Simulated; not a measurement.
# Magnetic state of GaFe3 from several starts, part 2 of 2

Does GaFe3 prefer parallel or opposed moments?

Plane-wave spin-polarised DFT; first run at LDA; each input names its own settings.

So far, largest site moment (μB): step 2 (order 1, typed as ferro +++) 2.32; step 3 (start 2: antiferro q=(0,0,1/2) +−−++−) 2.04; step 4 (run 3 (antiferro q=(0,0,1/2) +−+−+−)) 2.18.

In doubt: warnings of the run leave room for a lower electronic state (steps 5, 6, 7), so energies may not be the lowest and differences between runs may mislead.

## (5) Run 4 (antiferro q=(1/2,1/2,1/2) +−+−+−)

Level of this step: LDA; plane-wave spin-polarised DFT, collinear, default PAW files, self-consistent single point.

This order needs a doubled cell of 8 atoms.

This run holds the same structure in another cell (a 3.701 → 7.402 Å, b 3.701 → 5.234 Å, c 7.402 → 5.234 Å, α 90.0 → 60.0°, β 90.0 → 45.0°, γ 90.0 → 45.0°).

input.yaml

```yaml
crystal:
  lattice:
    - [7.402, 0.0, 0.0]
    - [3.701, 3.701, 0.0]
    - [3.701, 0.0, 3.701]
  atoms:
    - { symbol: Ga, position: [0.0, 0.0, 0.0] }
    - { symbol: Ga, position: [0.5, 0.0, 0.0] }
    - { symbol: Fe, position: [0.5, 0.5, 0.5], spin: 2.8 }
    - { symbol: Fe, position: [0.0, 0.5, 0.5], spin: -2.8 }
    - { symbol: Fe, position: [0.0, 0.0, 0.5], spin: 2.8 }
    - { symbol: Fe, position: [0.5, 0.0, 0.5], spin: -2.8 }
    - { symbol: Fe, position: [0.0, 0.5, 0.0], spin: 2.8 }
    - { symbol: Fe, position: [0.5, 0.5, 0.0], spin: -2.8 }
magnetization:
  spin_polarized: true
kpoints:
  mp_grid: { grid: [5, 10, 10] }
hamiltonian:
  xc: lda
scf:
  occupations: { method: fermi_dirac, width: 0.15 }
checkpoint:
  write: ground.run
  compress: false
  write_wavefunctions: false
  write_every: 100000
```

Command:

```bash
$ dft run input.yaml --threads 2 --pin off --max-ram 5120MiB --backend cpu --events-out ev --progress --plain --runs-dir out
```

Numbers of over 12 decimals in the logs are rounded to 6 here.

The program printed:

```text
[...]
Crystal: 8 atoms, lattice volume = 101.388 Å³
Basis set: ecut = 420 eV, 1989 PW (Γ)
Bands: 85, of which v1, the nominal top of the filled ones, is band 61 counted from 1 (60 counted from 0)
Symmetry: 12 space group operations
[...]
k-points: 58 of 500
[...]
Starting moments: Σ|m| = 16.8 μB on 6 of 8 sites
[...]
Per-site moments (μB) at R_I (Å): [(0.00727566, 1.079513), (-0.00727566, 1.079513), (1.907165, 1.079513), (-1.907165, 1.079513), (1.907165, 1.079513), (-1.907165, 1.079513), (1.907165, 1.079513), (-1.907165, 1.079513)]
Free energy (F): -33932.959875 eV
[...]
Internal energy: -33932.088794 eV  (E = F + TS)
E sigma→0 (E₀):  -33932.524334 eV
Entropy (-TS):   -0.871081 eV (-108.885 meV/atom)
Fermi energy:    15.798575 eV
[...]
[key lines of the parts left out:]
SCF converged after 12 iterations
Magnetization: 0.0000 μB (61.0000 up, 61.0000 down)
```

Run time: 37 s. Hardware: 2 threads of Arm Neoverse V1, shared host; peak memory 0.9 GiB.

The run ends antiferromagnetic, with moments up to 1.91 μB, 125 meV an atom above the first run in free energy.

## (6) Start 5: antiferro q=(0,1/2,1/2) +−+−+−

The cell is doubled to 8 atoms to hold this order.

This run holds the same structure in another cell (a 7.402 → 3.701 Å, b 5.234 → 7.402 Å, α 60.0 → 45.0°, β 45.0 → 90.0°, γ 45.0 → 90.0°).

input.yaml, the sections that differ from step 5:

```yaml
crystal:
  lattice:
    - [3.701, 0.0, 0.0]
    - [0.0, 7.402, 0.0]
    - [0.0, 3.701, 3.701]
  atoms:
    - { symbol: Ga, position: [0.0, 0.0, 0.0] }
    - { symbol: Ga, position: [0.0, 0.5, 0.0] }
    - { symbol: Fe, position: [0.0, 0.0, 0.5], spin: 2.8 }
    - { symbol: Fe, position: [0.0, 0.5, 0.5], spin: -2.8 }
    - { symbol: Fe, position: [0.5, 0.75, 0.5], spin: 2.8 }
    - { symbol: Fe, position: [0.5, 0.25, 0.5], spin: -2.8 }
    - { symbol: Fe, position: [0.5, 0.25, 0.0], spin: 2.8 }
    - { symbol: Fe, position: [0.5, 0.75, 0.0], spin: -2.8 }
kpoints:
  mp_grid: { grid: [10, 5, 10] }
# magnetization, hamiltonian, scf, checkpoint: as in step 5
```

The program printed:

```text
[...]
Crystal: 8 atoms, lattice volume = 101.388 Å³
Basis set: ecut = 420 eV, 2013 PW (Γ)
Bands: 85, of which v1, the nominal top of the filled ones, is band 61 counted from 1 (60 counted from 0)
Symmetry: 4 space group operations
[...]
k-points: 108 of 500 (time reversal used)
[...]
Starting moments: Σ|m| = 16.8 μB on 6 of 8 sites
[...]
Per-site moments (μB) at R_I (Å): [(0.00264996, 1.079513), (-0.00264996, 1.079513), (2.121605, 1.079513), (-2.121605, 1.079513), (2.004165, 1.079513), (-2.004165, 1.079513), (2.004165, 1.079513), (-2.004165, 1.079513)]
Free energy (F): -33933.086294 eV
[...]
Internal energy: -33932.281685 eV  (E = F + TS)
E sigma→0 (E₀):  -33932.683989 eV
Entropy (-TS):   -0.804609 eV (-100.576 meV/atom)
Fermi energy:    15.831738 eV
[...]
[key lines of the parts left out:]
SCF converged after 14 iterations
Magnetization: 0.0000 μB (61.0000 up, 61.0000 down)
```

Wall time 1.8 min (2 threads); peak memory 1.2 GiB.

The run ends antiferromagnetic, with moments up to 2.12 μB, 109 meV an atom above the first run in free energy.

## (7) Run 6 (ferri ++−)

input.yaml, the sections that differ from step 6:

```yaml
crystal:
  lattice:
    - [3.701, 0.0, 0.0]
    - [0.0, 3.701, 0.0]
    - [0.0, 0.0, 3.701]
  atoms:
    - { symbol: Ga, position: [0.0, 0.0, 0.0] }
    - { symbol: Fe, position: [0.0, 0.5, 0.5], spin: 2.8 }
    - { symbol: Fe, position: [0.5, 0.0, 0.5], spin: 2.8 }
    - { symbol: Fe, position: [0.5, 0.5, 0.0], spin: -2.8 }
kpoints:
  mp_grid: { grid: [10, 10, 10] }
# magnetization, hamiltonian, scf, checkpoint: as in step 6
```

The program printed:

```text
[...]
Crystal: 4 atoms, lattice volume = 50.694 Å³
Basis set: ecut = 420 eV, 1021 PW (Γ)
Bands: 43, of which v1, the nominal top of the filled ones, is band 31 counted from 1 (30 counted from 0)
Symmetry: 16 space group operations
[...]
k-points: 126 of 1000
[...]
Starting moments: Σ|m| = 8.4 μB on 3 of 4 sites
[...]
Absolute magnetization: 6.0222 μB (∫|ρ↑−ρ↓|, with the PAW one-centre terms)
[...]
Per-site moments (μB) at R_I (Å): [(-0.021015, 1.079513), (2.020397, 1.079513), (2.020397, 1.079513), (-1.758327, 1.079513)]
Free energy (F): -16966.397671 eV
[...]
Internal energy: -16965.906449 eV  (E = F + TS)
E sigma→0 (E₀):  -16966.152060 eV
Entropy (-TS):   -0.491223 eV (-122.806 meV/atom)
Fermi energy:    15.840882 eV
[...]
[key lines of the parts left out:]
SCF converged after 15 iterations
Magnetization: 2.2608 μB (31.6304 up, 29.3696 down)
```

Elapsed: 2.2 min, on 2 threads; peak memory 1.7 GiB; 4.4 min of CPU time.

The run ends ferrimagnetic, with moments up to 2.02 μB, 145 meV an atom above the first run in free energy.

## (8) Ranking

Lowest of the starts tried; no proof of the ground state. Ranking, by row:

```tsv
typed order	final state	order kept	energy over the lowest (meV an atom)	energy (meV a magnetic atom)	largest moment (μB)	net moment (μB a cell)	atoms
ferro +++	ferromagnetic	yes	0	0	2.324	6.867	4
antiferro q=(0,0,1/2) +-+-+-	antiferromagnetic	yes	70.47	93.96	2.18	0	8
antiferro q=(0,1/2,1/2) +-+-+-	antiferromagnetic	yes	109.1	145.5	2.122	0	8
antiferro q=(1/2,1/2,1/2) +-+-+-	antiferromagnetic	yes	124.9	166.6	1.907	0	8
antiferro q=(0,0,1/2) +--++-	antiferromagnetic	yes	136.1	181.4	2.037	0	8
ferri ++-	ferrimagnetic	yes	145.5	194	2.02	2.261	4
```

## (9) Against a Heisenberg model

Couplings from a run on the lowest state (constrained moments), for some of the shells:

```tsv
pair	distance (Å)	mean J (meV)	range within the shell (meV)
Fe–Fe	2.62	18.7	0
Fe–Fe	3.70	5.05	6.5
Fe–Fe	4.53	-1.53	0
Fe–Fe	5.23	-0.725	3.5
Fe–Fe	5.85	0.351	0
Fe–Fe	6.41	-0.853	0
Fe–Fe	6.92	0.202	0
Fe–Fe	7.40	0.145	0.50
```

With E = −Σ J e·e over ordered pairs, summed pair by pair out to 7.85 Å, the orders cost (meV a magnetic atom):

```tsv
typed order	self-consistent	from the couplings
ferro +++	0.0	0.0
antiferro q=(0,0,1/2) +-+-+-	94.0	77.2
antiferro q=(0,1/2,1/2) +-+-+-	145.5	170.2
antiferro q=(1/2,1/2,1/2) +-+-+-	166.6	188.3
antiferro q=(0,0,1/2) +--++-	181.4	195.4
ferri ++-	194.0	188.5
```

## (10) Results

```
lowest state found                : ferromagnetic (typed ferro +++)
largest site moment in that state : 2.32 μB
net moment a cell in that state   : 6.87 μB
next state                        : antiferromagnetic, 94.0 meV a magnetic atom higher
```

Of the runs that finished, the ferromagnetic state from the start «ferro +++» lies lowest, with moments up to 2.32 μB, 94 meV a magnetic atom below the next, an antiferromagnetic state. The couplings rank the orders otherwise than the self-consistent runs; why was not tested. These are free energies at a smearing of 0.15 eV.

What this leaves open: Only free energies at a smearing of 0.15 eV are compared; with states at the Fermi level the differences shift at zero width. Only the starts of this study were tried; further patterns, canted and longer-period orders are not in the ranking. The cell is a database entry; whether it is the phase that this substance takes at low temperature was not checked, so the results belong to this structure alone.

[Logs and program files are shortened in this print: banners, set-up blocks, solver, clock and traceback lines can be left out without a mark of their own.]

[Logs are printed without paths, hosts, clocks, repeated set-up lines and the standing remarks that a program may print on its own settings, such as how far it seeks lower states.]

[Hosts, paths, dates, database ids (printed as entryN), source tags and the programs' standing remarks are cut or masked in the printed files.]

[Where a cell is said to come from a database of computed structures, the database is the Materials Project.]
